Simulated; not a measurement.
# Lattice dynamics of ZrIr (Pm-3m)

Aim: the vibrations of ZrIr (Pm-3m), their spectra, and whether the structure is stable.

Main program and level: unnamed code; DFT PBEsol, scalar-relativistic, plane waves, PAW; PAW set soft_1.

Most raw output is cut from this account.

## (1) Starting point

It takes space group Pm-3m (No. 221, cubic). Conventional cell: a = 3.318 Å, b = 3.318 Å, c = 3.318 Å, α = 90.00°, β = 90.00°, γ = 90.00°. Nearest to Zr lie 8 Ir at 2.87 Å. Nearest to Ir lie 8 Zr at 2.87 Å. Farther neighbours are not listed.

## (2) Bringing the structure to rest

The cell and atoms are relaxed, since residual forces and stress would shift the frequencies.

The input, input.yaml:

```yaml
crystal:
  lattice:
    - [3.318, 0.0, 0.0]
    - [0.0, 3.318, 0.0]
    - [0.0, 0.0, 3.318]
  atoms:
    - { symbol: Zr, position: [0.5, 0.5, 0.5] }
    - { symbol: Ir, position: [0.0, 0.0, 0.0] }
kpoints:
  mp_grid: { grid: [12, 12, 12] }
hamiltonian:
  xc: pbesol
  pseudopotentials: { kind: paw, paw: { folder: soft_1 }, xc_functional: pbe }
scf:
  occupations: { method: gaussian, width: 0.1 }
output:
  forces: true
  stress: true
  eigenvalues: true
relax:
  adjacent_minimum: "off"
  f_tol: 0.005
  max_steps: 80
  cell: { stress_tol: 0.05 }
```

Started as:

```console
$ dft run input.yaml --threads 4 --pin off --max-ram 10240MiB --backend cpu --events-out ev --progress --plain --runs-dir out
```

Run time: 4.7 s. Hardware: 4 threads of Arm Neoverse V2, shared host; peak memory 0.37 GiB.

Relaxation path:

| step | energy less that of the first step (eV) | largest force component (eV/Å) | pressure (GPa) | volume (Å³) |
| --- | --- | --- | --- | --- |
| 1 | 0.0000 | 0.0000 | -8.71 | 36.53 |
| 2 | 0.2138 | 0.0000 | 26.81 | 31.44 |
| 3 | -0.0459 | 0.0000 | -1.55 | 35.14 |
| 4 | -0.0473 | 0.0000 | 0.13 | 34.85 |
| 5 | -0.0473 | 0.0000 | 0.00 | 34.87 |
| 6* | -0.0470 | 0.0000 | 0.01 | 34.87 |

Relaxation steps marked * repeat the geometry before them on a plane-wave basis chosen anew for their cell, so energy and pressure can jump there. Relaxation step 2 was tried and not accepted.

Forces are held to the 48 operations that the run works with; a distortion that breaks them can't arise in this run.

| conventional cell, symmetrised | before | after | change |
| --- | --- | --- | --- |
| a (Å) | 3.318 | 3.267 | -1.5 % |
| b (Å) | 3.318 | 3.267 | -1.5 % |
| c (Å) | 3.318 | 3.267 | -1.5 % |
| volume (Å³/atom) | 18.26 | 17.43 | -4.5 % |

Final coordinates:

```xyz
2
Lattice="3.2669 0.0000 0.0000 0.0000 3.2669 0.0000 0.0000 0.0000 3.2669" Properties=species:S:1:pos:R:3 pbc="T T T"
Zr    1.6335    1.6335    1.6335
Ir    0.0000    0.0000    0.0000
```

Numbers from this step:

```yaml
pressure: 0.005361 GPa
volume_per_atom: 17.43 Å³
gap_on_the_k_mesh: 0 eV
```

In this step the volume went from 18.26 to 17.43 Å³/atom.

## (3) Relaxing to small forces for the phonons

Phonons need a cell at rest on their own settings, so the relaxation is repeated with tight tolerances on forces and stress, using the mesh and the filling of the phonon run that follows.

input.yaml, the sections that differ from step 2:

```yaml
crystal:
  lattice:
    - [3.2669493626, 0.0, 0.0]
    - [0.0, 3.2669493626, 0.0]
    - [0.0, 0.0, 3.2669493626]
  atoms:
    - { symbol: Zr, position: [0.5, 0.5, 0.5] }
    - { symbol: Ir, position: [0.0, 0.0, 0.0] }
scf:
  occupations: { method: methfessel_paxton, width: 0.2 }
relax:
  adjacent_minimum: "off"
  f_tol: 0.001
  max_steps: 60
  cell: { stress_tol: 0.01 }
# kpoints, hamiltonian, output: as in step 2
```

Wall time 1.7 s (4 threads); peak memory 0.37 GiB.

Little changed from the start: no atom moved by 0.005 Å and no cell edge by 0.1 %.

Numbers from this step:

| Quantity | Value |
| --- | --- |
| pressure | 0.007865 GPa |

The forces vanish by symmetry and the pressure is 0.008 GPa, within the tolerances set. The cell now holds 17.43 Å³/atom.

## (4) Zone-centre response

The zone centre comes first: it holds the modes that light can see, as far as symmetry allows. No field response is asked, since the mesh shows no gap.

input.yaml: that of step 3 with these lines changed.

```diff
@@ -16,9 +16,4 @@
 output:
-  forces: true
-  stress: true
   eigenvalues: true
-relax:
-  adjacent_minimum: "off"
-  f_tol: 0.001
-  max_steps: 60
-  cell: { stress_tol: 0.01 }
+phonons:
+  method: dfpt
```

Wall time 8.6 s (4 threads); peak memory 0.66 GiB.

Numbers from this step:

| Property | Result |
| --- | --- |
| sum-rule residual before enforcement | 4.57e-5 eV/Å² |
| point group | m-3m |
| highest optical mode at the zone centre (no LO-TO term) | 159.3 cm⁻¹ |
| lowest optical zone-centre mode | 159.3 cm⁻¹ |

Patterns of degenerate modes are one choice out of their space. The modes at Γ (shares of kinetic energy by element, %):

| mode | frequency (cm⁻¹) | symmetry | Zr % | Ir % |
| --- | --- | --- | --- | --- |
| 1 | 0.0 | acoustic | 32 | 68 |
| 2 | 0.0 | acoustic | 32 | 68 |
| 3 | 0.0 | acoustic | 32 | 68 |
| 4 | 159.3 | T1u | 68 | 32 |
| 5 | 159.3 | T1u | 68 | 32 |
| 6 | 159.3 | T1u | 68 | 32 |

Displacements in mode 6 (159.3 cm⁻¹), the largest set to 1:
```
Zr1  0.00  0.00  1.00
Ir2  0.00  0.00 -0.47
```

Before it was imposed, the acoustic sum rule was missed by 4.6e-5 eV/Å². Small misses are needed for a sound result but don't prove that mesh and cutoff are converged. The lowest optical mode is real, 159 cm⁻¹.

## (5) The dispersion

Stability and thermal properties need the whole zone. Linear response on a 4×4×4 q mesh gives force constants as far as a supercell of that size would.

input.yaml: that of step 4 with these lines changed.

```diff
@@ -19 +19,8 @@
   method: dfpt
+  qmesh: [4, 4, 4]
+  temperatures: { t_max: 1000, t_step: 50 }
+  qpath:
+    path:
+      - [[0.0, 0.0, 0.0], [0.0, 0.5, 0.0], [0.5, 0.5, 0.0], [0.0, 0.0, 0.0], [0.5, 0.5, 0.5], [0.0, 0.5, 0.0]]
+      - [[0.5, 0.5, 0.5], [0.5, 0.5, 0.0]]
+    npoints: 10
```

Run time: 4.1 min. Hardware: 4 threads; peak memory 1.7 GiB; 16 min of CPU time.

This step gave:

| Property | Result |
| --- | --- |
| sum-rule residual before enforcement | 3.92e-5 eV/Å² |
| lowest frequency on the path | -65.86 cm⁻¹ |
| highest frequency on the path or at a solved wavevector | 229.4 cm⁻¹ |
| lowest mode on the q mesh (acoustic modes at Γ apart) | -65.86 cm⁻¹ |

Frequencies (cm⁻¹) solved at each irreducible wavevector; negative means imaginary. Frequencies by wavevector, by row:

| q in reciprocal lattice units | star | mode 1 | mode 2 | mode 3 | mode 4 | mode 5 | mode 6 |
| --- | --- | --- | --- | --- | --- | --- | --- |
| 0 0 0 | 1 | 0 | 0 | 0 | 159.3 | 159.3 | 159.3 |
| 0 0 0.25 | 6 | 48.5 | 48.5 | 72.6 | 147.1 | 147.1 | 168.4 |
| 0 0 -0.5 | 3 | 61.1 | 61.1 | 93 | 122.7 | 122.7 | 229.4 |
| 0 0.25 0.25 | 12 | -22.1 | 49.6 | 55.8 | 137.2 | 165.7 | 175.1 |
| 0 0.25 -0.5 | 12 | -42 | 42.6 | 48.5 | 132.4 | 165.3 | 217.6 |
| 0 -0.5 -0.5 | 3 | -37.3 | -37.3 | -31 | 139.8 | 205.3 | 205.3 |
| 0.25 0.25 0.25 | 8 | -65.9 | -35 | -35 | 161.7 | 167.2 | 167.2 |
| 0.25 0.25 -0.5 | 12 | -50.4 | 26.1 | 50.9 | 158.3 | 162.3 | 209 |
| 0.25 -0.5 -0.5 | 6 | -44.6 | 42.3 | 42.3 | 164.7 | 202.2 | 202.2 |
| -0.5 -0.5 -0.5 | 1 | 45.9 | 45.9 | 45.9 | 202.5 | 202.5 | 202.5 |

Interpolated from a 4×4×4 q mesh. The phonon branches at the labelled points (cm⁻¹):

| point | branch 1 | branch 2 | branch 3 | branch 4 | branch 5 | branch 6 |
| --- | --- | --- | --- | --- | --- | --- |
| Γ | 0 | 0 | 0 | 159 | 159 | 159 |
| halfway | 48 | 48 | 73 | 147 | 147 | 168 |
| X | 61 | 61 | 93 | 123 | 123 | 229 |
| halfway | -42 | 43 | 48 | 132 | 165 | 218 |
| M | -37 | -37 | -31 | 140 | 205 | 205 |
| halfway | -22 | 50 | 56 | 137 | 166 | 175 |
| Γ | 0 | 0 | 0 | 159 | 159 | 159 |
| halfway | -66 | -35 | -35 | 162 | 167 | 167 |
| R | 46 | 46 | 46 | 202 | 202 | 202 |
| halfway | -50 | 26 | 51 | 158 | 162 | 209 |
| X | 61 | 61 | 93 | 123 | 123 | 229 |
| jump to R | 46 | 46 | 46 | 202 | 202 | 202 |
| halfway | -45 | 42 | 42 | 165 | 202 | 202 |
| M | -37 | -37 | -31 | 140 | 205 | 205 |

Tetrahedra on a 20×20×20 mesh, mean over bins of 5 cm-1. Interpolated from a 4×4×4 q mesh. Phonon density of states against wavenumber; read off at these points:

wavenumber (cm⁻¹), phonon density of states (1/cm⁻¹/cell) and a bar:
```
      -68     0.0002 
      -52     0.0109 ######
      -42     0.0325 #################
      -38     0.0200 ###########
      -28     0.0197 ###########
      -22     0.0215 ###########
      -12     0.0129 #######
        2     0.0122 #######
       18     0.0194 ##########
       32     0.0352 ###################
       42     0.0438 #######################
       48     0.0486 ##########################
       58     0.0238 #############
       72     0.0155 ########
       88     0.0014 #
      102     0.0000 
      118     0.0000 
      128     0.0094 #####
      142     0.0561 ##############################
      158     0.0368 ####################
      172     0.0273 ###############
      188     0.0265 ##############
      198     0.0353 ###################
      202     0.0500 ###########################
      212     0.0155 ########
      228     0.0023 #
```

The partial phonon density of states has structure finer than the step of the table below, so its rows give means over 10 cm⁻¹, whole bins alone (the curve runs from -75.2 to 245 cm⁻¹). Peaks (cm⁻¹: height): Ir -44.9: 0.0308, -18.8: 0.0231, 39.6: 0.0433, 73.9: 0.0140, 160.4: 0.00645; Zr 140.3: 0.0516, 160.4: 0.0371, 172.5: 0.0303, 184.6: 0.0327, 200.7: 0.0455.

Phonopy on the run's constants, 17x17x17 mesh, Gaussian sigma 2.3 cm-1. Interpolated from a 4×4×4 q mesh. Table of partial phonon density of states by wavenumber; means over each step; values in 1/cm⁻¹/cell:

| wavenumber (cm⁻¹) | Ir | Zr |
| --- | --- | --- |
| -70 | 4.8e-4 | 5.6e-5 |
| -60 | 0.00416 | 3.8e-4 |
| -50 | 0.0191 | 9.4e-4 |
| -40 | 0.0252 | 0.00129 |
| -30 | 0.0175 | 0.00195 |
| -20 | 0.0207 | 0.00278 |
| -10 | 0.0102 | 0.00118 |
| 0 | 0.00212 | 3.8e-4 |
| 10 | 0.0118 | 0.00122 |
| 20 | 0.0222 | 0.00230 |
| 30 | 0.0306 | 0.00296 |
| 40 | 0.0389 | 0.00400 |
| 50 | 0.0366 | 0.00396 |
| 60 | 0.0172 | 0.00172 |
| 70 | 0.0107 | 7.6e-4 |
| 80 | 0.00541 | 2.8e-4 |
| 90 | 9.7e-4 | 6.2e-5 |
| 100 | 2.3e-5 | 0 |
| 110 | 0 | 4.5e-7 |
| 120 | 2.8e-5 | 0.00130 |
| 130 | 0.00108 | 0.0186 |
| 140 | 0.00463 | 0.0456 |
| 150 | 0.00564 | 0.0340 |
| 160 | 0.00549 | 0.0308 |
| 170 | 0.00287 | 0.0244 |
| 180 | 0.00193 | 0.0231 |
| 190 | 0.00153 | 0.0244 |
| 200 | 0.00182 | 0.0403 |
| 210 | 9.6e-4 | 0.0206 |
| 220 | 2.1e-4 | 0.00884 |
| 230 | 1.6e-5 | 0.00177 |
| 240 | 0 | 1.0e-6 |

Second derivatives of the energy by pair, one row for each kind of neighbour of each atom listed. Each entry sums the pair over the periodic images of the supercell that the q mesh stands for, and in a polar crystal it holds the long-range dipole part too. Force constants by pair, by row:

| atom | neighbour | distance (Å) | third of the trace (eV/Å²) | along the pair's line (eV/Å²) |
| --- | --- | --- | --- | --- |
| Zr1 | itself | 0 | 9.149 | – |
| Zr1 | Ir | 2.829 | -0.5615 | -2.161 |
| Zr1 | Zr | 3.267 | -0.6245 | -2.149 |
| Zr1 | Zr | 4.62 | -0.0278 | -0.1014 |
| Zr1 | Ir | 5.418 | -0.0489 | -0.2342 |
| Zr1 | Zr | 5.659 | -0.0529 | -0.117 |
| Zr1 | Zr | 6.534 | 0.3116 | 0.8173 |
| Zr1 | Ir | 7.12 | -0.0087 | -0.056 |
| Zr1 | Zr | 7.305 | 0.0066 | 0.047 |
| Ir2 | itself | 0 | 2.169 | – |
| Ir2 | Zr | 2.829 | -0.5615 | -2.161 |
| Ir2 | Ir | 3.267 | 0.4868 | 0.0132 |
| Ir2 | Ir | 4.62 | 0.1037 | 0.227 |
| Ir2 | Zr | 5.418 | -0.0489 | -0.2342 |
| Ir2 | Ir | 5.659 | -0.0711 | -0.0922 |
| Ir2 | Ir | 6.534 | 0.2694 | 1.089 |
| Ir2 | Zr | 7.12 | -0.0087 | -0.056 |
| Ir2 | Ir | 7.305 | -0.0118 | -0.0253 |

Symmetry leaves 10 wavevectors to solve. The lowest mode among them, the acoustic zeros apart, lies at q = (0.25, 0.25, 0.25) and is imaginary, 65.9i cm⁻¹, so the energy falls along it.

## (6) Another isotope

An isotope changes the mass and not the force constants, so no new electronic calculation is needed; the shifts show which modes move this element.

The same force constants with the mass of Zr changed from 91.222 to 95.908 u (phonopy, no LO-TO term). Both lists are sorted by frequency; levels can cross, so a row need not hold one and the same mode. Modes under 3 cm⁻¹ are left out. Isotope shifts, by row:

| q | rank | natural mass (cm⁻¹) | changed mass (cm⁻¹) |
| --- | --- | --- | --- |
| 0 0 0 | 4 | 159.3 | 156.6 |
| 0 0 0 | 5 | 159.3 | 156.6 |
| 0 0 0 | 6 | 159.3 | 156.6 |
| 0 0 0.25 | 1 | 48.53 | 48.2 |
| 0 0 0.25 | 2 | 48.53 | 48.2 |
| 0 0 0.25 | 3 | 72.56 | 72.48 |
| 0 0 0.25 | 4 | 147.1 | 144.4 |
| 0 0 0.25 | 5 | 147.1 | 144.4 |
| 0 0 0.25 | 6 | 168.4 | 164.4 |
| 0 0 -0.5 | 1 | 61.14 | 61.14 |
| 0 0 -0.5 | 2 | 61.14 | 61.14 |
| 0 0 -0.5 | 3 | 93.02 | 93.02 |
| 0 0 -0.5 | 4 | 122.7 | 119.7 |
| 0 0 -0.5 | 5 | 122.7 | 119.7 |
| 0 0 -0.5 | 6 | 229.4 | 223.7 |
| 0 0.25 0.25 | 1 | -22.09 | -21.99 |
| 0 0.25 0.25 | 2 | 49.6 | 49.55 |
| 0 0.25 0.25 | 3 | 55.77 | 55.58 |
| 0 0.25 0.25 | 4 | 137.2 | 134.3 |
| 0 0.25 0.25 | 5 | 165.7 | 161.8 |
| 0 0.25 0.25 | 6 | 175.1 | 171.5 |

A mode of this element alone would shift by -2.47 %. The highest zone-centre frequency without the field goes from 159.3 to 156.6 cm⁻¹ (-1.7 %). The product of the frequency ratios over all optical modes at Γ is 0.951; the product rule, (m/m′)^(3k/2) (M′/M)^(3/2) with k = 1 such atoms and M the mass of the cell, gives 0.951.

## (7) Outcome

| Property | Result |
| --- | --- |
| space group after relaxation (within 0.01 Å) | Pm-3m |
| volume per atom | 17.4 Å³ |
| electronic character | no gap on this mesh |
| highest optical mode at the zone centre (no LO-TO term) | 159 cm⁻¹ |
| lowest optical zone-centre mode | 159 cm⁻¹ |
| lowest mode on the q mesh (acoustic modes at Γ apart) | -65.9 cm⁻¹ |
| highest frequency on the path or at a solved wavevector | 229 cm⁻¹ |
| imaginary modes on the 4×4×4 q mesh | yes |

**Reading.** Modes are clearly imaginary (beyond 10i cm⁻¹) at 6 of the 10 irreducible wavevectors, most at q = (0.25, 0.25, 0.25) (65.9i cm⁻¹), so this structure is not a minimum of the energy. The optical modes at Γ form one degenerate level at 159 cm⁻¹. The highest mode in this list at Γ, 159.3 cm⁻¹, has its largest share on Zr (68 % of the kinetic energy). With no gap, or one that is small against the smearing, the frequencies hang on the k mesh and the smearing, most of all near Kohn anomalies. The phonon runs are without spin polarisation, although the cell has an odd electron count. Spin-orbit coupling is left out, which can matter for the heavy elements here. The PAW files were made for PBE and serve the other functionals too. These are harmonic frequencies at zero temperature: anharmonic shifts, linewidths and thermal expansion are left out.

[Logs are printed without paths, hosts, clocks, repeated set-up lines and the standing remarks that a program may print on its own settings, such as how far it seeks lower states.]

[Hosts, paths, dates, database ids (printed as entryN), source tags and the programs' standing remarks are cut or masked in the printed files.]
